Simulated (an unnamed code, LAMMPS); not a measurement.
# Local environments in free surface of aqueous N(CH3)4+ and formate, 4.3 mol of salt per kg of water at 300 K (180 atoms)

The cell holds 180 atoms: 15 C, 3 N, 117 H and 45 O. Its edges and angles: a = 11.092 Å, b = 11.092 Å, c = 24.166 Å, α = 90.0°, β = 90.0°, γ = 90.0°. 39 H2O, 3 N(CH3)4+, 3 formate placed at random, at 1.01 g/cm³, as a film with 10 Å of vacuum; overlaps pushed apart, then 10 ps at 340 K with MMFF94 bonds, angles, torsions, charges and radii (Halgren, J. Comput. Chem. 17, 490 (1996)) in harmonic and 12-6 forms; SPC/E water (Berendsen, Grigera and Straatsma, J. Phys. Chem. 91, 6269 (1987)). Snapshot after 20 ps at 300 K and fixed volume. Vacuum lies along c.

Method: Kohn-Sham DFT, PBE+D4, PAW (set soft_2), plane waves (unnamed code; cutoff 420 eV, Γ point, fixed occupations), at the geometry as built.

The whole cell was solved; only parts of it are printed.

The surroundings of C53, which bears the longest force, nearest first, numbered as they follow in the input and with coordinates relative to it.

```tsv
atom	x	y	z	distance (Å)	bonds	Löwdin charge (e)	Fx	Fy	Fz (eV/Å)
C53	0.00	0.00	0.00	0.00	3	0.46	0.50	3.41	-0.95
H55	0.67	0.57	-0.76	1.17	1	0.15	-0.31	-1.17	0.71
O54	-0.62	-1.01	-0.34	1.23	1	-0.41	0.49	-1.65	-0.93
O52	-0.22	0.67	1.05	1.27	1	-0.45	-0.06	-0.29	0.27
H80	1.21	1.28	1.52	2.33	1	0.36	0.29	-0.08	1.02
H131	-1.41	-1.80	0.65	2.38	1	0.37	-0.18	0.13	0.85
H137	0.55	-2.35	-0.21	2.42	1	0.38	0.63	-1.03	0.05
H159	-1.86	-1.01	-1.26	2.46	1	0.39	-0.45	-0.12	-0.75
H155	-0.86	2.14	1.04	2.54	1	0.38	0.19	0.81	-0.18
H122	-0.61	0.05	2.64	2.71	1	0.38	0.67	-0.66	0.37
H107	2.43	1.92	0.26	3.11	1	0.37	0.70	1.09	-0.34
O79	2.09	1.47	1.95	3.22	2	-0.73	-0.08	0.35	0.48
O130	-1.94	-2.16	1.42	3.23	2	-0.70	-0.40	0.10	1.24
H132	-1.65	-1.71	2.27	3.29	1	0.37	0.29	-0.48	-1.08
O157	-2.70	-0.86	-1.78	3.35	2	-0.72	-0.31	-0.57	-0.82
O136	1.01	-3.22	-0.01	3.37	2	-0.73	0.36	0.37	-0.14
O121	-0.46	-0.65	3.34	3.43	2	-0.70	-0.74	0.31	-0.01
O154	-1.17	3.10	1.05	3.47	2	-0.74	-0.04	0.41	-0.11
H123	0.52	-0.77	3.48	3.60	1	0.39	-0.09	0.34	-0.04
H69	-3.40	0.69	-1.10	3.64	1	0.41	0.30	0.43	-0.29
H138	2.00	-3.11	-0.16	3.70	1	0.39	-0.59	0.05	0.24
H68	-3.01	2.11	-0.40	3.70	1	0.40	-0.47	-0.82	-0.58
O106	2.75	2.40	-0.55	3.70	2	-0.71	-0.24	-0.55	0.10
H81	2.10	1.14	2.89	3.75	1	0.39	-0.12	-0.01	-1.13
H156	-0.46	3.68	0.67	3.77	1	0.39	-0.06	-0.68	0.23
```

The column of bonds counts only the pairs H-O within 1.21 Å, H-C within 1.34 Å, O-C within 1.68 Å, C-N within 1.79 Å; other neighbours, such as metal atoms beside each other in a compound, aren't counted, and periodic images can show an atom twice.

The surroundings of N36, one of the 3 N atoms, nearest first, numbered as they follow in the input and with coordinates relative to it.

```tsv
atom	x	y	z	distance (Å)	bonds	Löwdin charge (e)	Fx	Fy	Fz (eV/Å)
N36	0.00	0.00	0.00	0.00	4	0.15	-0.67	-2.46	-0.70
C38	1.20	0.65	0.50	1.45	4	-0.36	0.03	-0.08	1.68
C37	-0.85	0.92	-0.77	1.47	4	-0.36	1.42	0.29	-0.69
C39	-0.76	-0.59	1.21	1.55	4	-0.36	0.38	0.31	-0.39
C35	0.48	-1.17	-0.96	1.59	4	-0.35	-0.35	1.45	1.47
H44	-1.19	1.61	-0.04	2.00	1	0.22	-0.97	0.98	0.35
H46	1.53	0.00	1.34	2.03	1	0.22	0.71	0.29	-0.62
H43	-0.20	1.42	-1.50	2.07	1	0.22	-0.12	0.15	0.06
H47	0.95	1.60	0.94	2.09	1	0.20	-0.32	0.56	0.16
H48	1.91	0.84	-0.28	2.11	1	0.23	0.58	-0.25	-0.46
H45	-1.60	0.40	-1.34	2.12	1	0.24	-0.86	-0.38	0.06
H51	-0.12	-1.34	1.64	2.12	1	0.23	0.57	-0.44	0.20
H42	-0.41	-1.64	-1.31	2.13	1	0.24	-0.97	-0.62	-0.50
H41	1.03	-1.84	-0.32	2.14	1	0.23	0.55	-0.39	0.03
H50	-0.88	0.19	1.98	2.18	1	0.19	-0.16	-0.06	-0.52
H40	1.03	-0.73	-1.78	2.18	1	0.23	0.20	0.00	0.03
H49	-1.70	-1.09	0.96	2.24	1	0.24	-0.08	0.49	-0.46
H144	3.98	0.88	1.33	4.28	1	0.38	0.29	0.08	-0.35
H75	-0.16	0.07	-4.29	4.30	1	0.39	0.18	-0.63	-0.10
H147	-4.39	0.23	0.24	4.40	1	0.38	0.12	-0.68	-1.22
O166	-3.97	1.73	0.95	4.43	2	-0.73	-0.47	0.65	0.52
H96	3.93	-1.53	1.39	4.44	1	0.40	0.35	1.26	0.90
O73	-0.29	-0.92	-4.35	4.45	2	-0.72	0.57	-0.23	0.25
O94	3.98	-0.66	1.89	4.46	2	-0.66	-0.12	-0.72	0.16
H123	-0.50	4.38	-0.82	4.48	1	0.39	-0.09	0.34	-0.04
H177	-2.01	-2.75	2.92	4.49	1	0.38	-0.74	-0.95	0.54
H30	-2.48	1.20	3.55	4.49	1	0.21	1.70	1.61	-1.21
O109	2.26	-3.76	1.11	4.52	2	-0.76	0.14	0.23	0.00
H59	-0.44	2.10	3.98	4.53	1	0.13	-0.07	-0.83	0.63
H156	-1.47	-2.26	-3.63	4.53	1	0.39	-0.06	-0.68	0.23
H168	-3.52	2.59	1.15	4.53	1	0.37	-0.20	-0.70	-0.13
H162	0.32	-1.97	4.08	4.54	1	0.39	0.22	-0.40	0.17
O145	-4.52	-0.58	-0.33	4.57	2	-0.77	-0.22	-0.32	0.06
C57	0.22	2.86	3.58	4.58	3	0.46	-0.12	-0.04	-0.30
```

The column of bonds counts only the pairs H-O within 1.21 Å, H-C within 1.34 Å, O-C within 1.68 Å, C-N within 1.79 Å; other neighbours, such as metal atoms beside each other in a compound, aren't counted, and periodic images can show an atom twice.

A closer look about H126, picked at random: 23 atoms, nearest first, numbered in the order of the input, with positions taken from that point.

```tsv
atom	x	y	z	distance (Å)	bonds	Löwdin charge (e)	Fx	Fy	Fz (eV/Å)
H126	0.00	0.00	0.00	0.00	1	0.38	0.25	-0.25	-1.07
O124	0.54	-0.53	-0.65	1.00	2	-0.66	-0.52	-0.11	0.81
H125	0.17	-1.46	-0.71	1.63	1	0.38	0.49	0.94	0.14
H84	0.94	-0.87	1.28	1.81	1	0.37	0.93	-0.16	0.74
O160	-0.29	1.91	0.84	2.11	2	-0.71	-0.27	-0.35	0.73
H177	-1.68	1.45	-0.31	2.24	1	0.38	-0.74	-0.95	0.54
H161	-0.50	1.47	1.71	2.30	1	0.38	0.36	0.62	-0.78
H165	-1.02	-2.02	0.77	2.39	1	0.37	-1.13	0.35	0.28
H176	-2.42	0.09	0.19	2.43	1	0.38	0.51	0.86	-0.45
H110	1.80	0.07	-1.64	2.44	1	0.38	0.77	0.40	0.01
O163	-1.72	-1.38	1.07	2.45	2	-0.71	-0.07	-0.14	0.45
H162	0.66	2.23	0.84	2.47	1	0.39	0.22	-0.40	0.17
O82	1.15	-0.95	2.25	2.70	2	-0.69	0.75	-0.18	-0.34
O175	-2.54	0.95	-0.31	2.73	2	-0.70	0.25	0.11	-0.31
O56	-0.08	-3.10	-0.22	3.11	1	-0.44	1.23	0.20	0.37
H99	-0.10	0.03	3.16	3.17	1	0.39	-0.89	-0.67	0.17
H51	0.22	2.86	-1.59	3.28	1	0.23	0.57	-0.44	0.20
H164	-2.63	-1.78	0.92	3.30	1	0.38	0.39	-0.18	-0.40
H152	-1.21	-2.89	-1.20	3.35	1	0.37	-0.88	-0.36	-0.66
H83	2.12	-1.16	2.36	3.38	1	0.40	-1.33	0.27	-0.45
O109	2.59	0.44	-2.12	3.38	2	-0.76	0.14	0.23	0.00
H98	-1.68	-0.32	2.98	3.43	1	0.40	1.32	0.35	0.37
O91	2.35	2.51	0.67	3.50	2	-0.72	0.30	-0.12	-0.07
```

The column of bonds counts only the pairs H-O within 1.21 Å, H-C within 1.34 Å, O-C within 1.68 Å, C-N within 1.79 Å; other neighbours, such as metal atoms beside each other in a compound, aren't counted, and periodic images can show an atom twice.

Neighbours are counted within 1.21 Å (H-O), 1.34 Å (H-C), 1.68 Å (O-C), 1.79 Å (C-N).

Length of the force by element and coordination:

```tsv
element	coordination	atoms	mean length of the force (eV/Å)	spread	least	most
C	all	15	1.94	0.909	0.326	3.58
C	3	3	1.90	1.33	0.326	3.58
C	4	12	1.95	0.768	0.625	3.46
H	all	117	1.01	0.448	0.201	2.64
N	all	3	2.64	0.342	2.21	3.05
O	all	45	0.887	0.468	0.269	2.26
O	1	6	1.57	0.602	0.402	2.26
O	2	39	0.782	0.337	0.269	1.68
```

Löwdin charges by element and coordination (they lack the spilled electrons, 0.032 e an atom on average):

```tsv
element	coordination	atoms	mean charge (e)	spread	least	most
C	all	15	-0.190	0.323	-0.401	0.462
C	3	3	0.454	0.0069	0.445	0.462
C	4	12	-0.352	0.0183	-0.401	-0.329
H	all	117	0.328	0.0821	0.107	0.417
N	all	3	0.153	0.0049	0.147	0.159
O	all	45	-0.673	0.0988	-0.772	-0.407
O	1	6	-0.431	0.017	-0.450	-0.407
O	2	39	-0.711	0.0276	-0.772	-0.655
```

The force components of 0.72 eV/Å r.m.s. hold both thermal displacement and the mismatch between the potential that made the cell and DFT, above all in bond lengths inside molecules. The network of contacts between molecules at the start is that of the classical potential that made the cell, and needn't be the one that DFT or experiment would give. Only the Γ point is sampled, in a cell whose shortest periodic width is 11 Å. The Löwdin charges lack the electrons that the projection spills, 0.032 e an atom on average.

Cost of the run (unnamed code, SCF and DOS, PBE+D4, H39C5NO15, 180 atoms, k-mesh 1×1×1, cutoff 420 eV): 26 s of wall time on 8 threads of Intel Xeon Platinum 8259CL at 2.50GHz (Skylake/Cascade Lake), shared host.

[Logs are printed without paths, hosts, clocks, repeated set-up lines and the standing remarks that a program may print on its own settings, such as how far it seeks lower states.]

[Hosts, paths, dates, database ids (printed as entryN), source tags and the programs' standing remarks are cut or masked in the printed files.]

[The MMFF94 radii named for the starting cell were scaled by 0.96; in molecules described by MMFF94, hydrogen bound to N, O or S took a small fixed 12-6 site in their place.]
